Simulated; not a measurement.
# V_Al-H in Al2O3 (R-3c), charge +1

One charge state (+1) of a complex in Al2O3 (R-3c), run in a cell of 80 host atoms with 1 Al taken out and 1 H put in.

Method: plane-wave PAW DFT, PBEsol; relaxation and single points of a defect supercell at fixed charge in a uniform background.

### 1. Set-up

The cell holds 80 atoms: 31 Al, 48 O and 1 H. Cell: a = 10.278 Å, b = 10.278 Å, c = 10.278 Å, α = 55.3°, β = 55.3°, γ = 55.3°. It derives from Al2O3 (space group R-3c). Nearest the centre at fractional (0.426, 0.426, 0.426): H80 at 0.87 Å, O48 at 1.86 Å, O19 at 1.86 Å, O25 at 1.86 Å, O46 at 1.97 Å, O24 at 1.97 Å, O17 at 1.97 Å, Al1 at 2.66 Å. The cell carries charge +1.

Known beforehand: the electronic dielectric constant, (3.29, 3.29, 3.26), and the static one, (9.66, 9.66, 11.75), from a response run on this crystal (DFPT, PBEsol) at that run's own cell.

The cell's shortest repeat is 9.5 Å.

Spin is on, and the cell's moment is fixed at 1 μB.

### 2. Relaxing the atoms, PBEsol

Each atom starts 0.05 Å or so off its site in a random direction. Forces are taken at one point at (¼, ¼, ¼). The cell holds 1 electron fewer than the neutral one, with a uniform background that keeps it neutral on the whole. The electron count is odd, so at least one spin is unpaired; this run locks the moment at 1 μB.

qp1_M1.relax/input.yaml reads:

```yaml
crystal:
  lattice:
    - [4.77330533, 2.75586912, 8.67524507]
    - [-4.77330533, 2.75586912, 8.67524507]
    - [0.0, -5.51173823, 8.67524507]
  atoms:
    - { symbol: Al, position: [0.3239766, 0.3239766, 0.3239766] }
    - { symbol: Al, position: [0.0739766, 0.0739766, 0.0739766] }
    - { symbol: Al, position: [0.1760234, 0.1760234, 0.1760234] }
    - { symbol: O, position: [0.22208415, 0.02791585, 0.375] }
    - { symbol: O, position: [0.47208415, 0.125, 0.27791585] }
    - { symbol: O, position: [0.02791585, 0.375, 0.22208415] }
    - { symbol: O, position: [0.375, 0.22208415, 0.02791585] }
    - { symbol: O, position: [0.125, 0.27791585, 0.47208415] }
    - { symbol: O, position: [0.27791585, 0.47208415, 0.125] }
    - { symbol: Al, position: [0.3239766, 0.3239766, 0.8239766] }
    - { symbol: Al, position: [0.4260234, 0.4260234, 0.9260234] }
    - { symbol: Al, position: [0.0739766, 0.0739766, 0.5739766] }
    - { symbol: Al, position: [0.1760234, 0.1760234, 0.6760234] }
    - { symbol: O, position: [0.22208415, 0.02791585, 0.875] }
    - { symbol: O, position: [0.47208415, 0.125, 0.77791585] }
    - { symbol: O, position: [0.02791585, 0.375, 0.72208415] }
    - { symbol: O, position: [0.375, 0.22208415, 0.52791585] }
    - { symbol: O, position: [0.125, 0.27791585, 0.97208415] }
    - { symbol: O, position: [0.27791585, 0.47208415, 0.625] }
    - { symbol: Al, position: [0.3239766, 0.8239766, 0.3239766] }
    - { symbol: Al, position: [0.4260234, 0.9260234, 0.4260234] }
    - { symbol: Al, position: [0.0739766, 0.5739766, 0.0739766] }
    - { symbol: Al, position: [0.1760234, 0.6760234, 0.1760234] }
    - { symbol: O, position: [0.22208415, 0.52791585, 0.375] }
    - { symbol: O, position: [0.47208415, 0.625, 0.27791585] }
    - { symbol: O, position: [0.02791585, 0.875, 0.22208415] }
    - { symbol: O, position: [0.375, 0.72208415, 0.02791585] }
    - { symbol: O, position: [0.125, 0.77791585, 0.47208415] }
    - { symbol: O, position: [0.27791585, 0.97208415, 0.125] }
    - { symbol: Al, position: [0.3239766, 0.8239766, 0.8239766] }
    - { symbol: Al, position: [0.4260234, 0.9260234, 0.9260234] }
    - { symbol: Al, position: [0.0739766, 0.5739766, 0.5739766] }
    - { symbol: Al, position: [0.1760234, 0.6760234, 0.6760234] }
    - { symbol: O, position: [0.22208415, 0.52791585, 0.875] }
    - { symbol: O, position: [0.47208415, 0.625, 0.77791585] }
    - { symbol: O, position: [0.02791585, 0.875, 0.72208415] }
    - { symbol: O, position: [0.375, 0.72208415, 0.52791585] }
    - { symbol: O, position: [0.125, 0.77791585, 0.97208415] }
    - { symbol: O, position: [0.27791585, 0.97208415, 0.625] }
    - { symbol: Al, position: [0.8239766, 0.3239766, 0.3239766] }
    - { symbol: Al, position: [0.9260234, 0.4260234, 0.4260234] }
    - { symbol: Al, position: [0.5739766, 0.0739766, 0.0739766] }
    - { symbol: Al, position: [0.6760234, 0.1760234, 0.1760234] }
    - { symbol: O, position: [0.72208415, 0.02791585, 0.375] }
    - { symbol: O, position: [0.97208415, 0.125, 0.27791585] }
    - { symbol: O, position: [0.52791585, 0.375, 0.22208415] }
    - { symbol: O, position: [0.875, 0.22208415, 0.02791585] }
    - { symbol: O, position: [0.625, 0.27791585, 0.47208415] }
    - { symbol: O, position: [0.77791585, 0.47208415, 0.125] }
    - { symbol: Al, position: [0.8239766, 0.3239766, 0.8239766] }
    - { symbol: Al, position: [0.9260234, 0.4260234, 0.9260234] }
    - { symbol: Al, position: [0.5739766, 0.0739766, 0.5739766] }
    - { symbol: Al, position: [0.6760234, 0.1760234, 0.6760234] }
    - { symbol: O, position: [0.72208415, 0.02791585, 0.875] }
    - { symbol: O, position: [0.97208415, 0.125, 0.77791585] }
    - { symbol: O, position: [0.52791585, 0.375, 0.72208415] }
    - { symbol: O, position: [0.875, 0.22208415, 0.52791585] }
    - { symbol: O, position: [0.625, 0.27791585, 0.97208415] }
    - { symbol: O, position: [0.77791585, 0.47208415, 0.625] }
    - { symbol: Al, position: [0.8239766, 0.8239766, 0.3239766] }
    - { symbol: Al, position: [0.9260234, 0.9260234, 0.4260234] }
    - { symbol: Al, position: [0.5739766, 0.5739766, 0.0739766] }
    - { symbol: Al, position: [0.6760234, 0.6760234, 0.1760234] }
    - { symbol: O, position: [0.72208415, 0.52791585, 0.375] }
    - { symbol: O, position: [0.97208415, 0.625, 0.27791585] }
    - { symbol: O, position: [0.52791585, 0.875, 0.22208415] }
    - { symbol: O, position: [0.875, 0.72208415, 0.02791585] }
    - { symbol: O, position: [0.625, 0.77791585, 0.47208415] }
    - { symbol: O, position: [0.77791585, 0.97208415, 0.125] }
    - { symbol: Al, position: [0.8239766, 0.8239766, 0.8239766] }
    - { symbol: Al, position: [0.9260234, 0.9260234, 0.9260234] }
    - { symbol: Al, position: [0.5739766, 0.5739766, 0.5739766] }
    - { symbol: Al, position: [0.6760234, 0.6760234, 0.6760234] }
    - { symbol: O, position: [0.72208415, 0.52791585, 0.875] }
    - { symbol: O, position: [0.97208415, 0.625, 0.77791585] }
    - { symbol: O, position: [0.52791585, 0.875, 0.72208415] }
    - { symbol: O, position: [0.875, 0.72208415, 0.52791585] }
    - { symbol: O, position: [0.625, 0.77791585, 0.97208415] }
    - { symbol: O, position: [0.77791585, 0.97208415, 0.625] }
    - { symbol: H, position: [0.518791, 0.357068, 0.447435] }
  host:
    repeats: [2, 2, 2]
    atoms:
      - { symbol: Al, position: [0.6479532, 0.6479532, 0.6479532] }
      - { symbol: Al, position: [0.8520468, 0.8520468, 0.8520468] }
      # ... 8 more atoms of the perfect host
total_charge: 1
basis:
  ecutwfc: 420
  xc_grid: 2
hamiltonian:
  xc: pbesol
  pseudopotentials: { kind: paw, paw: { folder: soft_1 }, xc_functional: pbe }
kpoints:
  mp_grid: { grid: [1, 1, 1], shift: [0.25, 0.25, 0.25] }
magnetization:
  spin_polarized: true
  initial_magnetization: 1
  spin_locking: { lock_magnetization: hard }
scf:
  occupations: { method: fixed }
  max_iter: 60
output:
  forces: true
  charged_corrections:
    epsilon: [3.29, 3.29, 3.26]
    static_epsilon: [9.66, 9.66, 11.75]
    defect_position: [0.426023, 0.426023, 0.426023]
relax:
  f_tol: 0.02
  max_steps: 80
  random_displacement: { amplitude: 0.05, seed: 6045 }
checkpoint:
  write: "../qp1_M1.relax.run"
  compress: false
  write_wavefunctions: true
  write_every: 100000
```

Command:

```
$ dft run input.yaml --threads 4 --pin off --max-ram 7536MiB --backend cpu --events-out ev --progress --plain --runs-dir out
```

Numbers of over 12 decimals in the logs are rounded to 6 here.

Output:

```text
[... repeated set-up lines and file paths are left out, and long positions are rounded to six places ...]
Engine: dft, x86_64-unknown-linux-gnu
Pseudopotentials: kind: paw
Pseudopotential: Al, paw, valence charge 3, recommended cutoff 420 eV (normal), soft_1/Al.paw
Pseudopotential: O, paw, valence charge 6, recommended cutoff 420 eV (normal), soft_1/O.paw
Pseudopotential: H, paw, valence charge 1, recommended cutoff 420 eV (normal), soft_1/H.paw
Functional definition: PBEsol
  exchange = pbesol_x
  correlation = pbesol_c
Crystal: 80 atoms, lattice volume = 684.717 Å³
Basis set: ecut = 420 eV, 13355 PW (Γ), exchange–correlation on 144×144×144 points (8 copies of the dense FFT grid, shifted against one another)
Bands: 271, of which v1, the nominal top of the filled ones, is band 191 counted from 1 (190 counted from 0)
Symmetry: 1 space group operations
k-points: 1
Non-local potential: Al, projectors of the file, l = 0: 2, l = 1: 2, l = 2: 1
Non-local potential: O, projectors of the file, l = 0: 2, l = 1: 2, l = 2: 1
Non-local potential: H, projectors of the file, l = 0: 2, l = 1: 1
PAW form: soft (Blöchl's): semilocal exchange-correlation on the pseudo side does not see the compensation charge
PAW frozen core: Al, regenerated for the run's functional, and the local potential with it (the file was generated under x = pbe(κ = 0.804, μ = 0.219515), c = pbe(β = 0.066725))
PAW frozen core: O, regenerated for the run's functional, and the local potential with it (the file was generated under x = pbe(κ = 0.804, μ = 0.219515), c = pbe(β = 0.066725))
PAW one-centre angular grid: Al, 110 points (default); XC on 64 Gauss nodes
PAW one-centre angular grid: O, 110 points (default); XC on 64 Gauss nodes
PAW one-centre angular grid: H, 110 points (default); XC on 64 Gauss nodes
Initial density: superposition of atomic densities (chi_scale 0.1, normalization cell, long waves kept (reshape's long-wave potential 0.17 eV rms))
Starting moments: Σ|m| = 1 μB on 80 of 80 sites
Initial wavefunctions: pseudopotential atomic-orbital guess
Functional: x = pbesol(κ = 0.804, μ = 0.123457), c = pbesol(β = 0.046)
SCF iter   1: F=—  HF=-43345.837827 eV  |F-HF|=—  |Δ(HF+E_count)|=         —  Δρ=6.46e-2 (↑6.27e-2 ↓6.46e-2)  dr2=1.07e2  dr2_m=4.59e-1  M=1.000 μB ∫|m|=1.020 μB  β_m=0.30  ethr=3.10e-3  ⟨swp⟩=5.0  Hψ=1638  notcnv=0  defer=155
preconditioner: auto → Resta (q_TF=auto, 2.474 Å⁻¹)  ε∞=3.3  [insulator: Δε(μ)=0.118 eV  Ē_g=18.242 eV  n_scr=174 (ndim 8)  ℏωp=27.7 eV  f_vac=0.000  ε∞_Penn≈3.3]
spin=Collinear: Resta preconditioning applied to the charge; magnetization (m = ρ↑ − ρ↓) channel mixes plain (no charge-response kernel on spin).
SCF iter   2: F=—  HF=-43325.620075 eV  |F-HF|=—  |Δ(HF+E_count)|=    2.02e1  Δρ=4.04e-2 (↑3.55e-2 ↓4.04e-2)  dr2=4.37e1  dr2_m=3.68e-1  M=1.000 μB ∫|m|=1.044 μB  β_m=0.38  ethr=3.10e-3  ⟨swp⟩=3.0  Hψ=927  notcnv=0  defer=156
SCF iter   3: F=—  HF=-43321.609187 eV  |F-HF|=—  |Δ(HF+E_count)|=    4.01e0  Δρ=3.26e-2 (↑2.59e-2 ↓3.26e-2)  dr2=2.31e1  dr2_m=2.24e-1  M=1.000 μB ∫|m|=1.060 μB  β_m=0.37  ethr=3.10e-3  ⟨swp⟩=3.0  Hψ=950  notcnv=0  defer=157
SCF iter   4: F=—  HF=-43318.839780 eV  |F-HF|=—  |Δ(HF+E_count)|=    2.77e0  Δρ=2.18e-2 (↑1.92e-2 ↓2.18e-2)  dr2=1.14e1  dr2_m=1.23e-1  M=1.000 μB ∫|m|=1.116 μB  β_m=0.65  ethr=3.10e-3  ⟨swp⟩=2.0  Hψ=567  notcnv=0  defer=157
SCF iter   5: F=—  HF=-43320.074590 eV  |F-HF|=—  |Δ(HF+E_count)|=    1.23e0  Δρ=3.06e-2 (↑2.41e-2 ↓3.06e-2)  dr2=2.72e1  dr2_m=2.38e-1  M=1.000 μB ∫|m|=1.149 μB  β_m=0.51  ethr=3.00e-3  ⟨swp⟩=3.0  Hψ=775  notcnv=0  defer=157  recentre
SCF iter   6: F=—  HF=-43319.425811 eV  |F-HF|=—  |Δ(HF+E_count)|=   6.49e-1  Δρ=2.92e-2 (↑2.44e-2 ↓2.92e-2)  dr2=2.67e1  dr2_m=2.88e-1  M=1.000 μB ∫|m|=1.118 μB  β_m=0.34  ethr=3.00e-3  ⟨swp⟩=3.0  Hψ=642  notcnv=0  defer=157
SCF iter   7: F=—  HF=-43318.265428 eV  |F-HF|=—  |Δ(HF+E_count)|=    1.16e0  Δρ=1.95e-2 (↑1.66e-2 ↓1.95e-2)  dr2=1.25e1  dr2_m=6.97e-2  M=1.000 μB ∫|m|=1.175 μB  β_m=0.67  ethr=3.00e-3  ⟨swp⟩=2.0  Hψ=401  notcnv=0  defer=157
SCF iter   8: F=—  HF=-43318.488738 eV  |F-HF|=—  |Δ(HF+E_count)|=   2.23e-1  Δρ=2.53e-2 (↑2.09e-2 ↓2.53e-2)  dr2=1.48e1  dr2_m=3.82e-1  M=1.000 μB ∫|m|=1.147 μB  β_m=0.45  ethr=3.00e-3  ⟨swp⟩=2.0  Hψ=531  notcnv=0  defer=157
SCF iter   9: F=—  HF=-43317.745705 eV  |F-HF|=—  |Δ(HF+E_count)|=   7.43e-1  Δρ=1.81e-2 (↑1.14e-2 ↓1.81e-2)  dr2=9.21e0  dr2_m=1.20e-1  M=1.000 μB ∫|m|=1.316 μB  β_m=0.59  ethr=3.00e-3  ⟨swp⟩=2.0  Hψ=402  notcnv=0  defer=157
SCF iter  10: F=—  HF=-43317.599871 eV  |F-HF|=—  |Δ(HF+E_count)|=   1.46e-1  Δρ=1.39e-2 (↑1.20e-2 ↓1.39e-2)  dr2=5.75e0  dr2_m=7.55e-2  M=1.000 μB ∫|m|=1.145 μB  β_m=0.42  ethr=2.42e-3  ⟨swp⟩=2.0  Hψ=561  notcnv=0  defer=154
SCF iter  11: F=—  HF=-43317.388755 eV  |F-HF|=—  |Δ(HF+E_count)|=   2.11e-1  Δρ=8.78e-3 (↑5.53e-3 ↓8.78e-3)  dr2=1.65e0  dr2_m=7.62e-2  M=1.000 μB ∫|m|=1.465 μB  β_m=0.37  ethr=1.51e-3  ⟨swp⟩=2.0  Hψ=394  notcnv=0  defer=151
SCF iter  12: F=—  HF=-43317.382939 eV  |F-HF|=—  |Δ(HF+E_count)|=   5.82e-3  Δρ=1.27e-2 (↑3.95e-3 ↓1.27e-2)  dr2=2.53e0  dr2_m=1.38e-1  M=1.000 μB ∫|m|=1.579 μB  β_m=0.30  ethr=4.32e-4  ⟨swp⟩=2.0  Hψ=479  notcnv=0  defer=154
[...]
relax step   5: F+E_penalty+E_count = -43320.00924390 eV  Δ(F+E_penalty+E_count) = +5.811e-3 eV  max|allowed force component| = 3.154e-1 eV/Å  Δτ_max = 0.1051 Å  (12 SCF iters, dr2 threshold 2.30e-5 eV, rejected (line search))
relax step   6: F+E_penalty+E_count = -43320.04246908 eV  Δ(F+E_penalty+E_count) = -2.741e-2 eV  max|allowed force component| = 6.533e-2 eV/Å  Δτ_max = 0.0511 Å  (17 SCF iters, accepted)
relax step   7: F+E_penalty+E_count = -43320.04446423 eV  Δ(F+E_penalty+E_count) = -1.995e-3 eV  max|allowed force component| = 4.853e-2 eV/Å  Δτ_max = 0.0386 Å  (14 SCF iters, accepted)
relax step   8: F+E_penalty+E_count = -43320.04491662 eV  Δ(F+E_penalty+E_count) = -4.524e-4 eV  max|allowed force component| = 3.789e-2 eV/Å  Δτ_max = 0.0127 Å  (13 SCF iters, accepted)
relax step   9: F+E_penalty+E_count = -43320.04557211 eV  Δ(F+E_penalty+E_count) = -6.555e-4 eV  max|allowed force component| = 2.098e-2 eV/Å  Δτ_max = 0.0084 Å  (13 SCF iters, dr2 threshold 7.92e-7 eV, accepted)
relax step  10: F+E_penalty+E_count = -43320.04531940 eV  Δ(F+E_penalty+E_count) = +2.527e-4 eV  max|allowed force component| = 3.941e-2 eV/Å  Δτ_max = 0.0164 Å  (14 SCF iters, rejected (line search))
[...]
relax step  11: F+E_penalty+E_count = -43320.04607910 eV  Δ(F+E_penalty+E_count) = -5.070e-4 eV  max|allowed force component| = 1.065e-2 eV/Å  Δτ_max = 0.0075 Å  (13 SCF iters, accepted)
NSCF: frozen V_eff on 1 k-points
the band table was solved once a step of the walk had ended and its energy, with any forces and stress, was formed, with the checks that follow a solve (2829 applications of the Hamiltonian). They found nothing against the state; [...]
SCF converged after 13 iterations
Stability checked in part: among states of this total moment the steps that led to this state did not find it unstable. No probe was made; neither looks for a lower state of another moment (fixed_total_moment; see scf.lower_state_search)
Magnetization: 1.0000 μB (191.0000 up, 190.0000 down)
Absolute magnetization: 2.7127 μB (∫|ρ↑−ρ↓|, with the PAW one-centre terms)
Spin contamination: 0.9325 ħ² per cell (⟨S²⟩ above its minimum at these occupations)
Per-site moments (μB) at R_I (Å): [(-0.00119113, 0.783067), (-8.448844186497966e-5, 0.765972), (-2.9844257690909275e-5, 0.765541), [... 77 left out ...]
Free energy (F): -43320.046079 eV
Harris-Foulkes:  -43320.046079 eV  (|F-HF|=9.47e-9)
Internal energy: -43320.046079 eV  (E = F + TS)
E sigma→0 (E₀):  -43320.046079 eV
Fermi energy:    7.313519 (↑ 7.294585, ↓ 7.313519) eV
--- Per-component energies (eV) ---
  E_band       = 333.773366
  E_kinetic    = 9047.939428
  E_local      = -15855.100134  (includes V_loc(G=0)·N_el)
  E_nonlocal   = 2818.518981
  E_hartree    = 5955.742313
  E_xc         = -4632.984955
  E_vxc        = -5372.121030  (∫ρ·V_xc dr)
  E_paw        = -21718.101347  (= ΣΔE_a)
  E_vpaw       = -2216.985432  (= ΣTr[D̂ρ^β])
  E_aug_tail   = 0.036974  (compensation charges beyond the density's cutoff)
  E_ewald      = -18938.384470
  E_core_change = 2.287131  (= ΣΔE_core)
  E_smearing   = -0.000000  (= −TS)
  E_closure    = -0.000000  (closes the sum)
  E_deformation_potential = 18.239909  (in the stress; not in F)
  Σ components = -43320.046079   (vs F -43320.046079, Δ=0.00e0)
--- Forces (eV/Å), atoms counted from 1 ---
  atom   1  Al     0.00237695     0.01020158     0.00047911
  atom   2  Al    -0.00336323     0.00061482    -0.00254552
  [... 14 atoms left out ...]
  atom  17  O      0.00454501    -0.00104572     0.00114254
  [... 1 atom left out ...]
  atom  19  O      0.00339037    -0.00210946     0.00130334
  [... 4 atoms left out ...]
  atom  24  O      0.00092286     0.00118859    -0.00262567
  atom  25  O     -0.00465841    -0.00311454     0.00239753
  [... 20 atoms left out ...]
  atom  46  O     -0.00075682    -0.00457880     0.00255526
  [... 1 atom left out ...]
  atom  48  O      0.00453807     0.01036268     0.00631363
  [... 3 atoms left out ...]
  atom  52  Al     0.00391648     0.00031731     0.00379636
  [... 9 atoms left out ...]
  atom  62  Al     0.00588837    -0.00223621    -0.01064690
  [... 17 atoms left out ...]
  atom  80  H     -0.01040767    -0.00599310    -0.00164908
  max |Σ_I F_I| component: 1.11e-5 eV/Å
--- Charged-cell corrections in eV (Makov–Payne, q = +1.000 e, ε = [9.660, 9.660, 11.750]) ---
  F (periodic)     = -43320.046079  (uncorrected; the corrections below are reported, never added to it)
  E_corr1          = +0.228800  (monopole, q²α_M/2ε̄L, of the cell on which ε is isotropic)
  F Makov-Payne    = -43319.817279  (F + E_corr1; no measured alignment; for a localised charge, not one spread in a band: unchecked)
  no potential alignment in this run, which stands beside a crystal: run the host's input off dft write-host-input, and read the two finished runs by dft place-levels (neither reads a slab, a wire or a sheet, whose cell leaves a vacuum)
--- Band table (eV) ---
  k-point 0 ↑: bands = ["-11.9336", "-11.5639", "-11.2215", "-10.8868", [... 263 left out ...] "20.2567", "20.4102", "20.4260", "20.4612"]
  k-point 0 ↓: bands = ["-11.9187", "-11.5497", "-11.1908", "-10.8403", [... 263 left out ...] "20.2656", "20.4189", "20.4358", "20.4694"]
--- Relaxed structure (11 steps of the walk, 9 accepted, 0 SCFs on fresh bases) ---
  F+E_penalty+E_count = -43320.04607910 eV   max|allowed force component| = 1.065e-2 eV/Å
  atoms:
    - { symbol: Al, position: [0.326331, 0.326404, 0.325706] }
    - { symbol: Al, position: [0.073424, 0.073370, 0.074242] }
    [... 14 atoms left out ...]
    - { symbol: O, position: [0.372653, 0.208055, 0.529608] }
    [... 1 atom left out ...]
    - { symbol: O, position: [0.265473, 0.472047, 0.637804] }
    [... 4 atoms left out ...]
    - { symbol: O, position: [0.208926, 0.529959, 0.369473] }
    - { symbol: O, position: [0.475116, 0.640525, 0.259481] }
    [... 20 atoms left out ...]
    - { symbol: O, position: [0.529634, 0.373248, 0.203881] }
    [... 1 atom left out ...]
    - { symbol: O, position: [0.627998, 0.276648, 0.470005] }
    [... 3 atoms left out ...]
    - { symbol: Al, position: [0.569466, 0.076283, 0.573780] }
    [... 9 atoms left out ...]
    - { symbol: Al, position: [0.571699, 0.569919, 0.078991] }
    [... 17 atoms left out ...]
    - { symbol: H, position: [0.524113, 0.379260, 0.463228] }
```

Run time: 3.8 min. Hardware: 4 threads of Intel Xeon Platinum 8259CL at 2.50GHz (Skylake/Cascade Lake), shared host; peak memory 2.3 GiB.

Relaxation path:

| step | energy less that of the first step (eV) | largest force component (eV/Å) |
| --- | --- | --- |
| 1 | 0.0000 | 1.6767 |
| 2 | -1.5849 | 1.0250 |
| 3 | -2.1186 | 6.9832 |
| 4 | -2.5339 | 0.6072 |
| 5 | -2.5280 | 0.3154 |
| 6 | -2.5613 | 0.0653 |
| 7 | -2.5633 | 0.0485 |
| 8 | -2.5637 | 0.0379 |
| 9 | -2.5644 | 0.0210 |
| 10 | -2.5641 | 0.0394 |
| 11 | -2.5649 | 0.0106 |

Relaxation steps 5, 10 were tried and not accepted.

The atoms that moved most (Å, from the sites as typed, ahead of the random displacement, the mean shift of all atoms taken out):

| atom | dx | dy | dz | length |
| --- | --- | --- | --- | --- |
| H80 | -0.083 | -0.012 | 0.384 | 0.393 |
| O46 | 0.014 | 0.100 | -0.150 | 0.180 |
| O25 | -0.062 | 0.152 | 0.010 | 0.165 |
| O24 | -0.075 | -0.001 | -0.136 | 0.155 |
| O17 | 0.053 | -0.055 | -0.119 | 0.141 |
| O19 | -0.062 | -0.105 | 0.012 | 0.123 |
| Al32 | 0.069 | 0.044 | 0.012 | 0.082 |
| Al1 | -0.003 | 0.003 | 0.065 | 0.065 |

The largest force component ends at 0.0106 eV/Å, within the tolerance of 0.02 eV/Å. The energy fell by 2.56 eV, counted from the randomly displaced start.

The atoms nearest to the centre after the run:

| atom | distance (Å) |
| --- | --- |
| H80 | 1.035 |
| O48 | 1.877 |
| O19 | 1.971 |
| O25 | 2.009 |
| O17 | 2.115 |
| O24 | 2.125 |
| O46 | 2.151 |
| Al1 | 2.599 |

Neighbours of the added atoms: H80: O48 0.99, O19 2.20, O25 2.26 Å.

(Part 1 of 2 ends here.)

[Logs are printed without paths, hosts, clocks, repeated set-up lines and the standing remarks that a program may print on its own settings, such as how far it seeks lower states.]

[Hosts, paths, dates, database ids (printed as entryN), source tags and the programs' standing remarks are cut or masked in the printed files.]

[A defect's name tells the site on which it was built; relaxed atoms can leave that site.]

[For some hosts the program warned that the k-mesh of the response run may be too coarse for force constants and the static dielectric constant; such warnings are not shown here.]
